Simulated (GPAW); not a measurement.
# Quasiparticle gap of rhombohedral WS₂ by hand: the linearised G₀W₀ equation with a plasmon pole

I want to know whether a plasmon pole is good enough for the band gap of WS₂. The LDA gap is too small to use for band offsets or for the onset of transport, and G₀W₀ is the usual repair. Following the screening through all frequencies is expensive, while a single pole is cheap but suspect when tungsten d states lie at the band edges. So I take the matrix elements of a plasmon-pole run, put the gap together by hand, and hold it against the full-frequency treatment.

The crystal is the 3R polytype, S–W–S layers stacked rhombohedrally. The structure comes from diffraction, through an entry of the Crystallography Open Database.

## The equation I use

A Kohn-Sham state feels the exchange-correlation potential V^xc. A quasiparticle feels the self-energy Σ(E) in its place. I keep the Kohn-Sham orbitals and treat the exchange of one for the other to first order:

E = ε + ⟨Σ(E) − V^xc⟩

This assumes that LDA has the shapes of the orbitals right even where its energies are wrong. The unknown E still stands on both sides, so I expand Σ(E) ≈ Σ(ε) + Σ′(E − ε) and collect terms:

E = ε + ZΔ, with Δ = Σˣ + Σᶜ − V^xc and Z = 1/(1 − Σ′)

Near the gap Σ′ is negative, hence 0 < Z < 1. The straight line is safe if the shift is small beside the plasmon energy, the scale on which Σ bends.

The pole enters through Σᶜ. The Godby-Needs form fits the screening at zero and at one imaginary frequency. I accept it because Σᶜ integrates over frequency and so smooths out detail, but low-lying interband transitions among d states are just what one pole cannot follow.

| quantity | symbol | value | unit | origin |
| --- | --- | --- | --- | --- |
| origin of the cell | cell | measured (diffraction) | – | structure |
| k-point mesh of the calculation | k | 6×6×6 | – | setting of the run |
| bands in the sums | N_b | 86 | – | setting of the run |
| cutoff of the screening | E^χ | 80.0 | eV | setting of the run |
| frequency treatment | ω | Godby-Needs plasmon pole | – | setting of the run |
| k-point of the valence-band top (fractional) | k_v | (0.5, 0.5, 0.5) | – | computed [1] |
| Kohn-Sham level, valence-band top | ε_v | 8.593 | eV | computed [1] |
| exchange self-energy, valence-band top | Σ^x_v | −19.471 | eV | computed [1] |
| correlation self-energy at the Kohn-Sham level, valence-band top | Σ^c_v | 0.845 | eV | computed [1] |
| exchange-correlation potential, valence-band top | V^xc_v | −19.178 | eV | computed [1] |
| renormalisation factor, valence-band top | Z_v | 0.792 | – | computed [1] |
| k-point of the conduction-band bottom (fractional) | k_c | (0.167, 0, −0.167) | – | computed [1] |
| Kohn-Sham level, conduction-band bottom | ε_c | 9.535 | eV | computed [1] |
| exchange self-energy, conduction-band bottom | Σ^x_c | −13.058 | eV | computed [1] |
| correlation self-energy at the Kohn-Sham level, conduction-band bottom | Σ^c_c | −3.219 | eV | computed [1] |
| exchange-correlation potential, conduction-band bottom | V^xc_c | −17.315 | eV | computed [1] |
| renormalisation factor, conduction-band bottom | Z_c | 0.800 | – | computed [1] |

[1] Computed: GPAW 26.7.0, G0W0 on LDA, plane waves, PAW.

The valence top lies on the trigonal axis at the zone boundary. The conduction bottom lies halfway from Γ to K within the layer plane, so the gap is indirect and each edge needs its own matrix elements.

## From the LDA gap to the quasiparticle gap

The starting gap on the mesh is

E_g^KS = ε_c − ε_v = 9.535 − 8.593 = 0.9420 eV

The corrections before renormalisation are

Δ_v = −19.471 + 0.845 + 19.178 = 0.552 eV

Δ_c = −13.058 − 3.219 + 17.315 = 1.038 eV

Both edges move up, and the gap opens because the conduction edge moves further. The zero of the potential drops out of each Δ, but the truncated sums over empty states do not, so I trust the difference more than either shift.

With the renormalisation factors the opening is

δE_g = Z_c Δ_c − Z_v Δ_v = 0.800 × 1.038 − 0.792 × 0.552 = 0.3932 eV

and the quasiparticle gap is

E_g^GW = 0.9420 + 0.3932 = 1.335 eV

## What exchange, screening and Z each do

With bare exchange alone in place of V^xc, the gap would be

E_g^x = 0.9420 + (−13.058 + 17.315) − (−19.471 + 19.178) = 5.492 eV

The share of that opening which survives is

f = 0.3932 / (5.492 − 0.9420) = 0.0864

Correlation takes back most of it: Σᶜ_c − Σᶜ_v = −3.219 − 0.845 = −4.064 eV. The correction is thus a small remainder of two large terms, and an error of one per cent in this correlation difference would move the gap by about 0.03 eV.

The energy dependence of Σ has a milder effect. Its slope at the valence edge is

Σ′_v = 1 − 1/0.792 = −0.263

Setting Z to one at both edges gives

E_g^(Z=1) = 0.9420 + 1.038 − 0.552 = 1.428 eV

so renormalisation lowers the gap by about 0.09 eV, the difference between 1.428 and 1.335 eV.

| quantity | estimate | reference | unit | estimate less reference |
| --- | --- | --- | --- | --- |
| gap on the mesh, against the same calculation with full frequency dependence | 1.335 | 1.325 (a) | eV | +0.010 |

(a) Full calculation, as in [1].

## How far I trust it

The reference is a computed gap, from the same G₀W₀ calculation with the full frequency dependence in place of the pole. My estimate is 0.010 eV higher, less than one per cent. That is more than the rounding of my inputs. The full calculation shows where it comes from: Σᶜ lies about 0.03 eV higher at both edges, which nearly cancels in the gap, while Z is smaller by about 0.03 and so trims the opening a little more.

My suspicion of the pole is therefore not borne out for this gap. The full calculation also puts each of the two edges within about 0.01 eV of the level from the pole. Direct gaps elsewhere on the mesh differ by several hundredths of an eV, however, so the close agreement does not extend to every state.

The larger doubts are common to both calculations. With d states at the edges, one-shot GW leans on its starting functional. The LDA gap is too small, which makes the screening too strong and tends to leave the corrected gap too low. The finite mesh, the limited sums and data sets not built for high empty states add to the uncertainty. Spin–orbit coupling, not used here, splits the conduction valley in this crystal without inversion symmetry and would lower its bottom. I would not quote the third decimal against a measurement.

So the matrix elements raise the conduction edge more than the valence edge, Z trims the difference by about a fifth, and the plasmon pole reproduces the full-frequency gap to about 0.01 eV. For this band gap it is good enough.

## Next: the direct gap at K

The same equation gives the direct gap at K, with both sets of matrix elements taken at that point. Comparing its opening with the one found here would test the scissors approximation, in which a single shift from a coarse mesh is added to the gap of a dense band path. The valence states at K lie mostly within the layer, while those at the valence top reach out towards the neighbouring layers. The full calculation already shows direct gaps at other points of the mesh opening by more than the indirect gap does, so one rigid shift does not serve the whole band structure.

Wall times in the study that this comes from, which may hold more runs than are used here (GPAW, LDA, WS2, 3 atoms, k-mesh 6×6×6, cutoff 450 eV), all on 4 MPI ranks of Intel Xeon Platinum 8488C (Sapphire Rapids), shared host:

| run | bands | screening cutoff | frequencies | wall time |
| --- | --- | --- | --- | --- |
| states at fixed density | 96 | – | – | 17 s |
| G0W0 | 86 | 80 eV | plasmon pole | 6.6 min |
| G0W0 | 86 | 80 eV | full frequency | 8.1 min |
| G0W0 | 86 | 80 eV | – | 7.4 min |

Each time is that of one step. Some steps read the files of earlier runs, which need not all be listed here.
